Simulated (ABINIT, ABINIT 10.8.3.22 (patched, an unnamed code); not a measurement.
# BAs (F-43m): bands and cutoff in G0W0 with ABINIT

Wanted: a converged G0W0 gap of BAs (F-43m), or an estimate of the limit.

Program: ABINIT 10.8.3.22 (patched build). Level of theory: LDA and many-body steps on it, plane waves. Results are calculated unless marked as measured.

## (1) The structure

The structure is cubic, space group F-43m (No. 216). The conventional cell has a = 4.777 Å, b = 4.777 Å, c = 4.777 Å, α = 90.00°, β = 90.00°, γ = 90.00°. Nearest to B lie 4 As at 2.07 Å. Nearest to As lie 4 B at 2.07 Å. Farther neighbours are not listed.

The cell and positions come from the Crystallography Open Database and are kept as given unless a step says otherwise.

## (2) Empty states on the mesh, 4×4×4 mesh, 98 bands

This step: ABINIT 10.8.3.22 (patched build); DFT, LDA, plane waves, norm-conserving pseudopotentials.

The sums over transitions need many empty states on a uniform mesh; this step solves for them.

Input file run.abi:

```
acell 3*1.0 Angstrom
rprim 
  -0.000000000000 2.388500000000 2.388500000000
  2.388500000000 -0.000000000000 2.388500000000
  2.388500000000 2.388500000000 -0.000000000000
ntypat 2
znucl 5 33
natom 2
typat 1 2
xred 
  0.000000000000 0.000000000000 0.000000000000
  0.250000000000 0.250000000000 0.250000000000
pp_dirpath "pseudos"
pseudos "B.upf, As.upf"
ecut 34
ngkpt 4 4 4
nshiftk 1
shiftk 0 0 0
kptopt 1
chksymbreak 0
iscf -2
irdden 1
istwfk *1
nband 98
nbdbuf 8
tolwfr 1e-09
nstep 60
prtvol 0
indata_prefix "in"
outdata_prefix "out"
tmpdata_prefix "tmp"
```

Run with:

```
abinit run.abi > log
```

Numbers of over 12 decimals in the logs are rounded to 6 here.

Log:

```text
.Version 10.8.3.22 of ABINIT. v10.8.2 released Aug 2026.

 Symmetries : space group F-4 3 m (#216); Bravais cF (face-center cubic)
[... echo of the input left out ...]
== DATASET  1 ==================================================================
-   mpi_nproc: 1, omp_nthreads: -1 (-1 if OMP is not activated)

--- !DatasetInfo
iteration_state: {dtset: 1, }
dimensions: {natom: 2, nkpt: 8, mband: 98, nsppol: 1, nspinor: 1, nspden: 1, mpw: 1807, }
cutoff_energies: {ecut:  34.0, pawecutdg:  -1.0, }
[...]
4.11898    4.22843    4.22843    4.22843    4.27854    4.27854    4.28509    4.28509
   4.28509    4.29212    4.36360    4.36360    4.36360    4.51237    4.51349    4.51401
   4.51451    4.51985
 prteigrs : prtvol=0 or 1, do not print more k-points.

== END DATASET(S) ==============================================================
================================================================================

 -outvars: echo values of variables after computation  --------
            nband          98
             nkpt           8
          spgroup         216
 [... the other variables as echoed above ...]

 Calculation completed.
```

It took 33 s on 1 MPI rank of Arm Neoverse V1, shared host; peak memory 0.08 GiB.

Numbers from this step:

* gap: 1.352 eV
* k of the valence top: 0, 0, 0
* k of the conduction bottom: 0.5, 0.5, 0
* least direct gap: 3.265 eV
* k points computed: 8
* lowest point of the top converged band, above the valence top: 104.1148 eV

On this mesh the gap is 1.352 eV.

The density comes from a self-consistent run that is not shown.

## (3) Screening, 4×4×4 mesh, 19 bands, screening to 76.2 eV

The RPA dielectric matrix is built and inverted for each q.

This step: RPA screening on LDA, plane waves, norm-conserving pseudopotentials.

run.abi, as its differences from that of step 2:

```diff
@@ -20,10 +20,11 @@
 chksymbreak 0
-iscf -2
-irdden 1
 istwfk *1
-nband 98
-nbdbuf 8
-tolwfr 1e-09
-nstep 60
-prtvol 0
+occopt 1
+irdwfk 1
+optdriver 3
+nband 19
+ecuteps 2.8
+inclvkb 2
+awtr 1
+symchi 1
 indata_prefix "in"
```

Run with:

```
abinit run.abi > log
```

Log:

```text
.Version 10.8.3.22 of ABINIT. v10.8.2 released Aug 2026.

 Symmetries : space group F-4 3 m (#216); Bravais cF (face-center cubic)
[... echo of the input left out ...]
== DATASET  1 ==================================================================
-   mpi_nproc: 1, omp_nthreads: -1 (-1 if OMP is not activated)

--- !DatasetInfo
iteration_state: {dtset: 1, }
dimensions: {natom: 2, nkpt: 8, mband: 19, nsppol: 1, nspinor: 1, nspden: 1, mpw: 1807, }
cutoff_energies: {ecut:  34.0, pawecutdg:  -1.0, }
electrons: {nelect:   1.80000000E+01, charge:   0.00000000E+00, occopt:   1.00000000E+00, tsmear:   1.00000000E-02, }

 SCREENING: Calculation of the susceptibility and dielectric matrices

 Based on a program developped by R.W. Godby, V. Olevano, G. Onida, and L. Reining.
 Incorporated in ABINIT by V. Olevano, G.-M. Rignanese, and M. Torrent.
.Using double precision arithmetic ; gwpc =  8

[... cell and pseudopotentials left out ...]
--------------------------------------------------------------------------------

 ==== K-mesh for the wavefunctions ====
 Number of points in the irreducible wedge :     8
[... list of points left out ...]
 Together with 24 symmetry operations and time-reversal symmetry
 yields    64 points in the full Brillouin Zone.

 ==== Q-mesh for the screening function ====
 Number of points in the irreducible wedge :     8
[... list of points left out ...]
 Together with 24 symmetry operations and time-reversal symmetry
 yields    64 points in the full Brillouin Zone.

 setmesh: FFT mesh size selected  =    24x   24x   24
          total number of points  =        13824

 vcoul_init : cutoff-mode = AUXILIARY_FUNCTION
 q-points for optical limit:   1
     1)      0.000010    0.000020    0.000030

- screening: taking advantage of time-reversal symmetry
- Maximum band index for partially occupied states nbvw = 9
- Remaining bands to be divided among processors   nbcw = 10
- Number of bands treated by each node ~10

 Number of electrons calculated from density =   18.0000; Expected =   18.0000
 average of density, n =  0.097875
 r_s =    1.3461
 omega_plasma =   30.1780 [eV]

 calculating chi0 at frequencies [eV] :
  1    0.000000E+00    0.000000E+00
  2    0.000000E+00    3.017802E+01

--------------------------------------------------------------------------------
  q-point number  1        q = ( 0.000000, 0.000000, 0.000000) [r.l.u.]
--------------------------------------------------------------------------------
[... chi0 elements left out ...]
 For q-point:  0.000010 0.000020 0.000030
  dielectric constant =  14.1750
  dielectric constant without local fields =  15.4286

  Average fulfillment of the sum rule on Im[epsilon] for q-point    1 :     16.16  [%]
[... wings left out ...]
  q-point number  2        q = ( 0.250000, 0.000000, 0.000000) [r.l.u.]
--------------------------------------------------------------------------------
[... chi0 elements left out ...]
  Average fulfillment of the sum rule on Im[epsilon] for q-point    2 :     39.42  [%]

 [... 6 further q-points ...]
```

The job ended after 4.5 s (1 MPI rank; peak memory 0.11 GiB).

This step gave:

| Quantity | Value |
| --- | --- |
| ε∞ with local fields, on this mesh, along the program's q direction | 14.18 |
| the same without local fields | 15.43 |
| plasma frequency | 30.18 eV |
| plane waves in the screening matrix | 51 |

Local fields lower ε∞ by 8 %. On a Γ-centred mesh this coarse the value itself is usually too large, while a short band sum pulls it down.

## (4) 19 bands, 76.2 eV

The self-energy is evaluated for the states that the input lists, and the levels follow from it, in one-shot runs by the linearised quasiparticle equation.

This step: G0W0 on LDA, plane waves, norm-conserving pseudopotentials.

run.abi, as its differences from that of step 3:

```diff
@@ -23,8 +23,17 @@
 irdwfk 1
-optdriver 3
+optdriver 4
 nband 19
+gwcalctyp 0
+ecutsigx 34
+symsigma 1
+nkptgw 2
+kptgw 
+  0.0000000000 0.0000000000 0.0000000000
+  0.5000000000 0.5000000000 0.0000000000
+bdgw 
+  7 12
+  8 11
 ecuteps 2.8
-inclvkb 2
-awtr 1
-symchi 1
+irdscr 1
+ppmodel 1
 indata_prefix "in"
```

Run with:

```
abinit run.abi > log
```

Log:

```text
.Version 10.8.3.22 of ABINIT. v10.8.2 released Aug 2026.

 Symmetries : space group F-4 3 m (#216); Bravais cF (face-center cubic)
[... echo of the input left out ...]
== DATASET  1 ==================================================================
-   mpi_nproc: 1, omp_nthreads: -1 (-1 if OMP is not activated)

--- !DatasetInfo
iteration_state: {dtset: 1, }
dimensions: {natom: 2, nkpt: 8, mband: 19, nsppol: 1, nspinor: 1, nspden: 1, mpw: 1807, }
cutoff_energies: {ecut:  34.0, pawecutdg:  -1.0, }
electrons: {nelect:   1.80000000E+01, charge:   0.00000000E+00, occopt:   1.00000000E+00, tsmear:   1.00000000E-02, }

 SIGMA: Calculation of the GW corrections

 Based on a program developped by R.W. Godby, V. Olevano, G. Onida, and L. Reining.
 Incorporated in ABINIT by V. Olevano, G.-M. Rignanese, and M. Torrent.
.Using double precision arithmetic ; gwpc =  8

[... cell and pseudopotentials left out ...]
--------------------------------------------------------------------------------

 ==== K-mesh for the wavefunctions ====
 Number of points in the irreducible wedge :     8
[... list of points left out ...]
 Together with 24 symmetry operations and time-reversal symmetry
 yields    64 points in the full Brillouin Zone.

 ==== Q-mesh for screening function ====
 Number of points in the irreducible wedge :     8
[... list of points left out ...]
 Together with 24 symmetry operations and time-reversal symmetry
 yields    64 points in the full Brillouin Zone.

 vcoul_init : cutoff-mode = AUXILIARY_FUNCTION
 q-points for optical limit:   1
     1)      0.000010    0.000020    0.000030
 setmesh: FFT mesh size selected  =    36x   36x   36
          total number of points  =        46656

 Number of electrons calculated from density =   18.0000; Expected =   18.0000
 average of density, n =  0.097875
 r_s =    1.3461
 omega_plasma =   30.1780 [eV]

 === KS Band Gaps ===
  >>>> For spin  1
   Minimum direct gap =   3.2646 [eV], located at k-point      :   0.0000  0.0000  0.0000
   Fundamental gap    =   1.3515 [eV], Top of valence bands at :   0.0000  0.0000  0.0000
                                       Bottom of conduction at :   0.5000  0.5000  0.0000
 SIGMA fundamental parameters:
 PLASMON POLE MODEL  1
 number of plane-waves for SigmaX                 1807
 number of plane-waves for SigmaC and W             51
 number of plane-waves for wavefunctions          1807
 number of bands                                    19
 number of independent spin polarizations            1
 number of spinorial components                      1
 number of k-points in IBZ                           8
 number of q-points in IBZ                           8
 number of symmetry operations                      24
 number of k-points in BZ                           64
 number of q-points in BZ                           64
 number of frequencies for dSigma/dE                 9
 frequency step for dSigma/dE [eV]                0.25
 number of omega for Sigma on real axis              0
 max omega for Sigma on real axis  [eV]           0.00
 zcut for avoiding poles [eV]                     0.10

 EPSILON^-1 parameters (SCR file):
 dimension of the eps^-1 matrix on file             51
 dimension of the eps^-1 matrix used                51
 number of plane-waves for wavefunctions          1807
 number of bands                                    19
 number of q-points in IBZ                           8
 number of frequencies                               2
 number of real frequencies                          1
 number of imag frequencies                          1

 matrix elements of self-energy operator (all in [eV])

 Perturbative Calculation

--- !SelfEnergy_ee
iteration_state: {dtset: 1, }
kpoint     : [   0.000,    0.000,    0.000, ]
spin       : 1
KS_gap     :    3.265
QP_gap     :    4.128
Delta_QP_KS:    0.863
data: !SigmaeeData |
     Band     E0 <VxcDFT>   SigX SigC(E0)      Z dSigC/dE  Sig(E)    E-E0       E
        7   6.440 -13.886 -15.788   2.308   0.812  -0.231 -13.556   0.329   6.770
        8   6.440 -13.886 -15.788   2.308   0.812  -0.231 -13.556   0.329   6.770
        9   6.440 -13.886 -15.788   2.308   0.812  -0.231 -13.556   0.329   6.770
       10   9.705 -12.825  -8.273  -3.091   0.816  -0.225 -11.633   1.193  10.898
       11   9.705 -12.825  -8.273  -3.091   0.816  -0.225 -11.633   1.193  10.898
       12   9.705 -12.825  -8.273  -3.091   0.816  -0.225 -11.633   1.193  10.898

--- !SelfEnergy_ee
iteration_state: {dtset: 1, }
kpoint     : [   0.500,    0.500,    0.000, ]
spin       : 1
KS_gap     :    5.421
QP_gap     :    6.728
Delta_QP_KS:    1.307
data: !SigmaeeData |
     Band     E0 <VxcDFT>   SigX SigC(E0)      Z dSigC/dE  Sig(E)    E-E0       E
        8   2.371 -12.908 -16.448   3.402   0.793  -0.262 -13.017  -0.109   2.262
        9   2.371 -12.908 -16.448   3.402   0.793  -0.262 -13.017  -0.109   2.262
       10   7.792 -11.361  -6.620  -3.289   0.825  -0.212 -10.162   1.198   8.990
       11   7.889 -11.104  -6.492  -3.266   0.821  -0.217  -9.999   1.105   8.995

== END DATASET(S) ==============================================================
================================================================================

 -outvars: echo values of variables after computation  --------
           etotal      0.0000000000E+00
            nband          19
             nkpt           8
          spgroup         216
 [... the other variables as echoed above ...]

 Calculation completed.
```

Elapsed: 2.8 s, on 1 MPI rank; peak memory 0.13 GiB.

This step gave:

| Property | Result |
| --- | --- |
| G0W0 gap on the points computed | 2.220 eV |
| starting gap on the mesh | 1.352 eV |
| k of the valence top | 0, 0, 0 |
| k of the conduction bottom | 0.5, 0.5, 0 |
| Z at the valence top | 0.812 |
| Z at the conduction bottom | 0.825 |
| least direct G0W0 gap on the computed points | 4.128 eV |

The gap on the mesh goes from 1.35 eV to 2.22 eV, a correction of +0.87 eV.

## (5) Screening, 4×4×4 mesh, 42 bands, screening to 141.5 eV

This step: RPA screening on LDA, plane waves, norm-conserving pseudopotentials.

run.abi, as its differences from that of step 4:

```diff
@@ -23,17 +23,8 @@
 irdwfk 1
-optdriver 4
-nband 19
-gwcalctyp 0
-ecutsigx 34
-symsigma 1
-nkptgw 2
-kptgw 
-  0.0000000000 0.0000000000 0.0000000000
-  0.5000000000 0.5000000000 0.0000000000
-bdgw 
-  7 12
-  8 11
-ecuteps 2.8
-irdscr 1
-ppmodel 1
+optdriver 3
+nband 42
+ecuteps 5.2
+inclvkb 2
+awtr 1
+symchi 1
 indata_prefix "in"
```

Run with:

```
abinit run.abi > log
```

Log:

```text
.Version 10.8.3.22 of ABINIT. v10.8.2 released Aug 2026.

 Symmetries : space group F-4 3 m (#216); Bravais cF (face-center cubic)
[... echo of the input left out ...]
== DATASET  1 ==================================================================
-   mpi_nproc: 1, omp_nthreads: -1 (-1 if OMP is not activated)

--- !DatasetInfo
iteration_state: {dtset: 1, }
dimensions: {natom: 2, nkpt: 8, mband: 42, nsppol: 1, nspinor: 1, nspden: 1, mpw: 1807, }
cutoff_energies: {ecut:  34.0, pawecutdg:  -1.0, }
electrons: {nelect:   1.80000000E+01, charge:   0.00000000E+00, occopt:   1.00000000E+00, tsmear:   1.00000000E-02, }

 SCREENING: Calculation of the susceptibility and dielectric matrices

 Based on a program developped by R.W. Godby, V. Olevano, G. Onida, and L. Reining.
 Incorporated in ABINIT by V. Olevano, G.-M. Rignanese, and M. Torrent.
.Using double precision arithmetic ; gwpc =  8

[... cell and pseudopotentials left out ...]
--------------------------------------------------------------------------------

 ==== K-mesh for the wavefunctions ====
 Number of points in the irreducible wedge :     8
[... list of points left out ...]
 Together with 24 symmetry operations and time-reversal symmetry
 yields    64 points in the full Brillouin Zone.

 ==== Q-mesh for the screening function ====
 Number of points in the irreducible wedge :     8
[... list of points left out ...]
 Together with 24 symmetry operations and time-reversal symmetry
 yields    64 points in the full Brillouin Zone.

 setmesh: FFT mesh size selected  =    24x   24x   24
          total number of points  =        13824

 vcoul_init : cutoff-mode = AUXILIARY_FUNCTION
 q-points for optical limit:   1
     1)      0.000010    0.000020    0.000030

- screening: taking advantage of time-reversal symmetry
- Maximum band index for partially occupied states nbvw = 9
- Remaining bands to be divided among processors   nbcw = 33
- Number of bands treated by each node ~33

 Number of electrons calculated from density =   18.0000; Expected =   18.0000
 average of density, n =  0.097875
 r_s =    1.3461
 omega_plasma =   30.1780 [eV]

 calculating chi0 at frequencies [eV] :
  1    0.000000E+00    0.000000E+00
  2    0.000000E+00    3.017802E+01

--------------------------------------------------------------------------------
  q-point number  1        q = ( 0.000000, 0.000000, 0.000000) [r.l.u.]
--------------------------------------------------------------------------------
[... chi0 elements left out ...]
 For q-point:  0.000010 0.000020 0.000030
  dielectric constant =  14.1009
  dielectric constant without local fields =  15.4648

  Average fulfillment of the sum rule on Im[epsilon] for q-point    1 :     44.42  [%]
[... wings left out ...]
  q-point number  2        q = ( 0.250000, 0.000000, 0.000000) [r.l.u.]
--------------------------------------------------------------------------------
[... chi0 elements left out ...]
  Average fulfillment of the sum rule on Im[epsilon] for q-point    2 :     57.71  [%]

 [... 6 further q-points ...]
```

Wall time 12 s (1 MPI rank); peak memory 0.14 GiB.

This step gave:

```yaml
eps_infinity_with_local_fields_on_this_mesh_along_the_program_s_q_direction: 14.10
the_same_without_local_fields: 15.46
plasma_frequency: 30.18 eV
plane_waves_in_the_screening_matrix: 113
```

[end of part 1 of 2]

[Paths, hosts, dates, memory and timing lines, banners, echoed tables and standing remarks are left out of the program output.]

[Logs are printed without paths, hosts, clocks, repeated set-up lines and the standing remarks that a program may print on its own settings, such as how far it seeks lower states.]

[Runs of the session that timed out or met a known fault of the program may be left out.]

[Hosts, paths, dates, database ids (printed as entryN), source tags and the programs' standing remarks are cut or masked in the printed files.]

[G0W0 gaps are taken among the corrected bands and points alone; a level outside them can change the order at an edge.]

[Where the unnamed code stands beside ABINIT at settings called matched, ABINIT's density can come from a denser mesh and the files from another edition; pairs whose starting gaps differed by over 0.03 eV were left out, so agreement reads better than it is.]
